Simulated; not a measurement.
# Optical response of AgI (Iodargyrite)

Aim: the dielectric function of AgI (Iodargyrite), and the optical constants that follow from it. The cell comes from an older database entry, whose edges can differ from later determinations, mostly by under a per cent.

Main program and level: unnamed code; DFT, PBE, plane-wave PAW, default files, scalar-relativistic, independent-particle optical response without local fields.

The database entry behind the starting cell is an old determination (1935), so it need not match the best structure at ambient conditions.

## (1) The starting structure

It takes space group P6_3mc (No. 186, hexagonal). The conventional cell has a = 4.590 Å, b = 4.590 Å, c = 7.520 Å, α = 90.00°, β = 90.00°, γ = 120.00°. I has 4 Ag at 2.78 to 2.82 Å nearest. Nearest to Ag lie 4 I at 2.78 to 2.82 Å. Farther neighbours and most contacts between anions are not listed.

## (2) Ground state and bands

First the ground state: is it a metal or has it a gap?

This step: DFT, PBE, plane-wave PAW, default files, scalar-relativistic, ground state.

The input, input.yaml:

```yaml
crystal:
  lattice:
    - [4.59, 0.0, 0.0]
    - [-2.295, 3.9750566034, 0.0]
    - [0.0, 0.0, 7.52]
  atoms:
    - { symbol: I, position: [0.3333333333, 0.6666666667, 0.5] }
    - { symbol: I, position: [0.6666666667, 0.3333333333, 0.0] }
    - { symbol: Ag, position: [0.3333333333, 0.6666666667, 0.13] }
    - { symbol: Ag, position: [0.6666666667, 0.3333333333, 0.63] }
kpoints:
  mp_grid: { grid: [6, 6, 3] }
  band_path:
    path:
      - [[0.0, 0.0, 0.0], [0.5, 0.0, 0.0], [0.33333333, 0.33333333, 0.0], [0.0, 0.0, 0.0], [0.0, 0.0, 0.5], [0.5, 0.0, 0.5], [0.33333333, 0.33333333, 0.5], [0.0, 0.0, 0.5]]
      - [[0.5, 0.0, 0.5], [0.5, 0.0, 0.0]]
      - [[0.33333333, 0.33333333, 0.0], [0.33333333, 0.33333333, 0.5]]
    npoints: 6
scf:
  occupations: { method: fermi_dirac, width: 0.05 }
  n_extra_bands: 8
hamiltonian:
  xc: pbe
  pseudopotentials: { kind: paw }
output:
  forces: true
  stress: true
  populations: true
  write_bands: true
  write_density: true
  write_potential: true
  elf: true
  volumetric_format: npy
```

Run with:

```console
dft run input.yaml --threads 4 --pin off --max-ram 8192MiB --backend cpu --events-out ev --progress --plain --runs-dir out
```

Numbers of over 12 decimals in the logs are rounded to 6 here.

The log of the run:

```text
scf.n_extra_bands = 8 over 36 filled bands (N_el = 72.0): the run solves 44 bands
Engine: dft, x86_64-unknown-linux-gnu
Pseudopotentials: kind: paw
Pseudopotential: I, paw, valence charge 17, recommended cutoff 420 eV (normal), I.paw
Pseudopotential: Ag, paw, valence charge 19, recommended cutoff 420 eV (normal), Ag.paw
Functional definition: PBE
  parameter kappa = 0.804
  parameter beta = 0.066725
  exchange = pbe_x(kappa = kappa, mu = beta*pi^2/3)
  correlation = pbe_c(beta = beta)
Crystal: 4 atoms, lattice volume = 137.206 Å³
Basis set: ecut = 420 eV, 2731 PW (Γ), exchange–correlation on 64×64×108 points (8 copies of the dense FFT grid, shifted against one another)
Bands: 44, of which v1, the nominal top of the filled ones, is band 36 counted from 1 (35 counted from 0)
Symmetry: 12 space group operations
Space group: P63mc (ITA 186), of the structure as read, at distance tolerance 5.2e-5 Å
k-points: 14 of 108 (time reversal used)
Non-local potential: I, projectors of the file, l = 0: 2, l = 1: 2, l = 2: 2, l = 3: 2
Non-local potential: Ag, projectors of the file, l = 0: 3, l = 1: 2, l = 2: 2, l = 3: 1
PAW form: soft (Blöchl's): semilocal exchange-correlation on the pseudo side does not see the compensation charge
PAW one-centre angular grid: I, 590 points (default); XC on 64 Gauss nodes
PAW one-centre angular grid: Ag, 590 points (default); XC on 64 Gauss nodes
Initial density: superposition of atomic densities (neutral atoms: chi_scale 0, normalization atom), corrected by the library's trained network
Initial wavefunctions: pseudopotential atomic-orbital guess
Functional: x = pbe(κ = 0.804, μ = 0.219515), c = pbe(β = 0.066725)
SCF iter   1: F=—  HF=-30207.961391 eV  |F-HF|=—  |Δ(HF+E_count)|=         —  Δρ=9.36e-4  dr2=2.04e-3  ethr=1.77e-3  ⟨swp⟩=8.3  Hψ=2738  notcnv=0  defer=10
preconditioner: auto → Resta (q_TF=auto, 2.450 Å⁻¹)  ε∞=4.9  [insulator: Δε(μ)=1.371 eV  Ē_g=9.638 eV  σ=0.050 eV  W_gap=1.00  n_scr=34 (ndim 8)  ℏωp=19.0 eV  f_vac=0.219  D(μ)=0.00/eV (n_scr^D=0)  ε∞_Penn≈4.9]
SCF iter   2: F=—  HF=-30207.962197 eV  |F-HF|=—  |Δ(HF+E_count)|=   8.06e-4  Δρ=6.24e-4  dr2=8.44e-4  ethr=2.84e-6  ⟨swp⟩=2.9  Hψ=1043  notcnv=0  defer=18
SCF iter   3: F=—  HF=-30207.962217 eV  |F-HF|=—  |Δ(HF+E_count)|=   2.04e-5  Δρ=2.91e-4  dr2=1.42e-4  ethr=1.17e-6  ⟨swp⟩=2.0  Hψ=820  notcnv=0  defer=18
SCF iter   4: F=—  HF=-30207.962261 eV  |F-HF|=—  |Δ(HF+E_count)|=   4.39e-5  Δρ=1.02e-4  dr2=1.48e-5  ethr=1.97e-7  ⟨swp⟩=2.0  Hψ=827  notcnv=0  defer=18
SCF iter   5: F=—  HF=-30207.962296 eV  |F-HF|=—  |Δ(HF+E_count)|=   3.47e-5  Δρ=3.93e-5  dr2=3.32e-6  ethr=2.05e-8  ⟨swp⟩=2.0  Hψ=794  notcnv=0  defer=18
SCF iter   6: F=—  HF=-30207.962302 eV  |F-HF|=—  |Δ(HF+E_count)|=   6.31e-6  Δρ=1.06e-5  dr2=2.03e-7  ethr=4.61e-9  ⟨swp⟩=2.0  Hψ=827  notcnv=0  defer=18
SCF iter   7: F=-30207.962303 eV  HF=-30207.962303 eV  |F-HF|=2.45e-8  |Δ(HF+E_count)|=   3.09e-7  Δρ=5.62e-6  dr2=5.12e-8  ethr=1.39e-10  ⟨swp⟩=15.6  Hψ=4521  notcnv=0
SCF 1 converged in 7 iterations: F = -30207.962303 eV  dr2 = 5.12e-8
  greatest PAW one-centre occupation: 1.000 electrons in one spin orbital (limit 2), on the Ag atom at site 2 (counted from 0), in its partial waves of l = 0
NSCF: frozen V_eff on 57 k-points
SCF converged after 7 iterations
Free energy (F): -30207.962303 eV
Harris-Foulkes:  -30207.962303 eV  (|F-HF|=2.45e-8)
Internal energy: -30207.962303 eV  (E = F + TS)
E sigma→0 (E₀):  -30207.962303 eV
Entropy (-TS):   -0.000000 eV (-0.000 meV/atom)
Fermi energy:    7.487984 eV
--- Per-component energies (eV) ---
  E_band       = -1560.779034
  E_kinetic    = 1434.192220
  E_local      = -11048.330300  (includes V_loc(G=0)·N_el)
  E_nonlocal   = -16.145650
  E_hartree    = 5228.862165
  E_xc         = -623.281691
  E_vxc        = -723.468056  (∫ρ·V_xc dr)
  E_paw        = -17442.121737  (= ΣΔE_a)
  E_vpaw       = -1664.773122  (= ΣTr[D̂ρ^β])
  E_aug_tail   = 0.000604  (compensation charges beyond the density's cutoff)
  E_ewald      = -7741.137914
  E_smearing   = -0.000000  (= −TS)
  E_closure    = 0.000000  (closes the sum)
  Σ components = -30207.962303   (vs F -30207.962303, Δ=0.00e0)
--- Forces (eV/Å), atoms counted from 1 ---
  atom   1  I      0.00000000    -0.00000000     0.08214747
  atom   2  I     -0.00000000     0.00000000     0.08214747
  atom   3  Ag     0.00000000    -0.00000000    -0.08210598
  atom   4  Ag     0.00000000     0.00000000    -0.08210598
  max |Σ_I F_I| component: 8.30e-5 eV/Å
--- Stress (GPa, compression-positive) ---
        1.623767      -0.000000      -0.000000
       -0.000000       1.623767       0.000000
       -0.000000       0.000000       2.241757
  P = ⅓ Tr σ = 1.8298 GPa (18.298 kbar)
--- Band table (eV; the first three rows and the last of 14) ---
  k-point 0: bands = [... 32 lower, 6.0272, 6.7390, 6.7735, 6.7735, 8.1490, 9.4685, 12.5603, 12.5603, ... 4 higher]
  k-point 1: bands = [... 32 lower, 6.2052, 6.2052, 6.5774, 6.5774, 9.1033, 9.5292, 12.2682, 12.6924, ... 4 higher]
  k-point 2: bands = [... 32 lower, 5.7577, 5.9752, 6.5605, 6.6128, 9.0177, 10.1479, 11.9581, 12.8308, ... 4 higher]
  k-point 13: bands = [... 32 lower, 4.5646, 5.1884, 5.5467, 5.5467, 10.8651, 10.8651, 11.7754, 12.8281, ... 4 higher]
--- Löwdin populations: 4 sites ---
  site symbol       q [e]
     0      I     17.3348
     1      I     17.3348
     2     Ag     18.5307
     3     Ag     18.5307
  spilling = 0.003735 (of n_electrons = 72.000000)
```

The job ended after 4.8 s (4 threads of Intel Xeon Platinum 8488C (Sapphire Rapids), shared host; peak memory 0.63 GiB).

Read-outs, printed or worked out from the files:

* free energy: -30207.9623 eV
* Fermi energy: 7.488 eV
* gap by band count: 1.376 eV
* electrons: 72
* symmetry operations: 12
* pressure: 1.830 GPa
* volume: 137.2 Å³
* gap on the path: 1.376 eV
* least direct gap on the path: 1.376 eV

There is a gap, 1.38 eV on the path, so no carriers' term is needed. The cell is left with a pressure of 1.8 GPa and forces up to 0.08 eV/Å, as it stands unrelaxed at this level.

The electronic bands at the labelled points (eV, zero at the Fermi level; v1 is the highest filled band, c1 the lowest empty one):

| point | v4 | v3 | v2 | v1 | c1 | c2 | c3 | c4 |
| --- | --- | --- | --- | --- | --- | --- | --- | --- |
| Γ | -1.46 | -0.75 | -0.71 | -0.71 | 0.66 | 1.98 | 5.07 | 5.07 |
| halfway | -2.03 | -1.99 | -1.14 | -1.04 | 2.06 | 2.96 | 4.31 | 5.08 |
| M | -2.90 | -2.50 | -1.75 | -1.38 | 2.63 | 2.90 | 4.10 | 5.18 |
| halfway | -3.04 | -2.55 | -1.92 | -1.66 | 3.14 | 3.52 | 3.91 | 5.27 |
| K | -3.27 | -2.23 | -2.23 | -1.97 | 3.63 | 3.80 | 3.80 | 6.09 |
| halfway | -2.39 | -2.14 | -1.24 | -1.24 | 2.40 | 3.37 | 4.36 | 4.62 |
| Γ | -1.46 | -0.75 | -0.71 | -0.71 | 0.66 | 1.98 | 5.07 | 5.07 |
| halfway | -1.36 | -1.36 | -0.83 | -0.83 | 1.33 | 2.02 | 4.87 | 5.14 |
| A | -1.10 | -1.10 | -1.10 | -1.10 | 1.98 | 1.98 | 4.96 | 4.96 |
| halfway | -1.87 | -1.87 | -1.52 | -1.52 | 2.80 | 2.80 | 4.26 | 4.26 |
| L | -1.95 | -1.95 | -1.94 | -1.94 | 2.54 | 2.54 | 4.20 | 4.20 |
| halfway | -2.33 | -2.33 | -1.86 | -1.86 | 2.94 | 2.94 | 4.53 | 4.53 |
| H | -2.61 | -2.61 | -1.84 | -1.84 | 3.22 | 3.22 | 4.95 | 4.95 |
| halfway | -1.92 | -1.92 | -1.73 | -1.73 | 3.06 | 3.06 | 4.29 | 4.29 |
| A | -1.10 | -1.10 | -1.10 | -1.10 | 1.98 | 1.98 | 4.96 | 4.96 |
| jump to L | -1.95 | -1.95 | -1.94 | -1.94 | 2.54 | 2.54 | 4.20 | 4.20 |
| halfway | -2.55 | -2.33 | -1.70 | -1.55 | 2.38 | 2.90 | 4.42 | 4.46 |
| M | -2.90 | -2.50 | -1.75 | -1.38 | 2.63 | 2.90 | 4.10 | 5.18 |
| jump to K | -3.27 | -2.23 | -2.23 | -1.97 | 3.63 | 3.80 | 3.80 | 6.09 |
| halfway | -3.06 | -2.17 | -2.04 | -2.04 | 3.53 | 3.53 | 4.02 | 5.47 |
| H | -2.61 | -2.61 | -1.84 | -1.84 | 3.22 | 3.22 | 4.95 | 4.95 |

Electrostatic potential energy in the ac plane at fractional y = 0.333, with atoms of I and Ag within 0.2 Å of it. With pseudopotentials it is smooth inside the atoms' cores, unlike the true potential.

Ten even steps from '_' (-24 eV) to '@' (12 eV), each cell a mean:
```
@@@@@@@@@@%%++--##@@%%====%%
@@@@@@@@@@@@##==--++==--**%%
@@@@@@@@@@@@%%##++====**%%@@
@@@@@@@@@@@@@@%%%%##%%%%@@@@
@@@@@@@@@@@@@@%%%%####%%@@@@
@@@@@@@@@@@@%%##==----**%%@@
@@@@@@@@@@@@##--______::**@@
@@@@@@@@@@@@**::________++%%
@@@@@@@@@@%%**::______..++%%
@@@@%%%%@@@@##==..__..--##%%
@@%%%%%%@@@@%%##++==++##%%@@
@@%%%%%%@@@@@@@@%%%%%%@@@@@@
@@@@@@@@@@@@@@@@@@@@@@@@@@@@
@@@@@@@@@@@@@@@@@@@@@@@@@@@@
@@@@@@@@@@@@@@@@@@@@@@@@@@@@
@@@@@@@@@@@@@@@@@@@@@@@@@@@@
@@@@@@@@@@@@@@@@@@@@@@@@@@@@
@@@@@@@@@@@@@@@@@@@@@@@@@@@@
@@@@@@@@@@@@@@%%******##%%@@
@@@@@@@@@@@@##++------==##%%
@@@@@@@@@@%%**--++%%##--++%%
@@@@@@@@@@%%++==%%@@@@====##
```
Atoms in or near the plane, at fractional coordinates: I at (0.67, 0.00), Ag at (0.67, 0.63).

Valence density in the ac plane at fractional y = 0.333, with atoms of I and Ag within 0.2 Å of it. It is the smooth field of the valence electrons, not physical close to the nuclei.

Ten steps, logarithmic in the rise over the least value, from '_' (0 e/Å³) to '@' (18 e/Å³), each cell a mean:
```
__________..--++%%@@%%++--::
__________..::--++****==::..
____________..::------::....
____________....::::::....__
______________..::::::....__
____________..::==++++--..__
____________::++##%%%%++--..
__________..--**@@@@@@##==..
............--**%%@@@@##--..
............::==**####++::..
..............::--====::....
............____........____
__......____________________
____________________________
____________________________
____________________________
____________________________
________________........____
__......__....::::::::::....
............::--==++==--::..
..______....::==##%%##++--::
..______....--++%%@@@@**--::
```
Atoms in or near the plane, at fractional coordinates: I at (0.67, 0.00), Ag at (0.67, 0.63).

(Continued in part 2 of 2.)

[Logs are printed without paths, hosts, clocks, repeated set-up lines and the standing remarks that a program may print on its own settings, such as how far it seeks lower states.]

[Hosts, paths, dates, database ids (printed as entryN), source tags and the programs' standing remarks are cut or masked in the printed files.]
